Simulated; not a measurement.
# Calculated records

```json
{"subject": "Lattice dynamics of RbBr (Fm-3m)", "lattice_ang": [[0.0, 3.3339, 3.3339], [3.3339, 0.0, 3.3339], [3.3339, 3.3339, -0.0]], "atoms": [["Rb", 1.0, 0.0, 0.0], ["Br", 0.5, 0.5, 0.5]], "method": "DFT LDA, scalar-relativistic, plane waves, norm-conserving pseudopotentials", "program": "unnamed code", "settings_of_one_run": "cutoff 598.65 eV, 8×8×8 k-mesh, 4×4×4 q-mesh, fixed occupations, PAW set nc", "cost": "4 runs, 2 min in all on 4 threads of Arm Neoverse V2, shared host (the runs of this entry)", "notes": "The database entry behind the starting cell differs from later determinations by our own check (about 0.5 % short). With the macroscopic field of the longitudinal modes the top of the zone-centre spectrum lies at 133 cm⁻¹, against 99 cm⁻¹ without it. These are harmonic frequencies at zero temperature: anharmonic shifts, linewidths and thermal expansion are left out.", "results": {"space_group_after_relaxation_within_0p01_a": "Fm-3m", "volume_per_atom": "37.1 Å³", "gap_on_the_k_mesh": "4.16 eV", "highest_optical_mode_at_the_zone_centre_no_lo_to_term": "99.4 cm⁻¹", "top_of_the_zone_centre_spectrum_with_the_field": "133 cm⁻¹", "lowest_optical_zone_centre_mode": "99.4 cm⁻¹", "mean_high_frequency_dielectric_constant": "2.73", "mean_static_dielectric_constant": "4.85", "largest_born_charge_third_of_the_trace": "1.14 e", "lowest_mode_on_the_q_mesh_acoustic_modes_at_gamma_apart": "22.0 cm⁻¹", "highest_frequency_on_the_path_or_at_a_solved_wavevector": "132 cm⁻¹", "zero_point_energy_per_atom": "14.2 meV", "heat_capacity_at_300_k": "24.6 J/(mol atoms K)", "vibrational_entropy_at_300_k": "52.0 J/(mol atoms K)", "debye_temperature_second_moment": "150 K", "imaginary_modes_on_the_4x4x4_q_mesh": "none"}}
```

[Logs are printed without paths, hosts, clocks, repeated set-up lines and the standing remarks that a program may print on its own settings, such as how far it seeks lower states.]

[Hosts, paths, dates, database ids (printed as entryN), source tags and the programs' standing remarks are cut or masked in the printed files.]
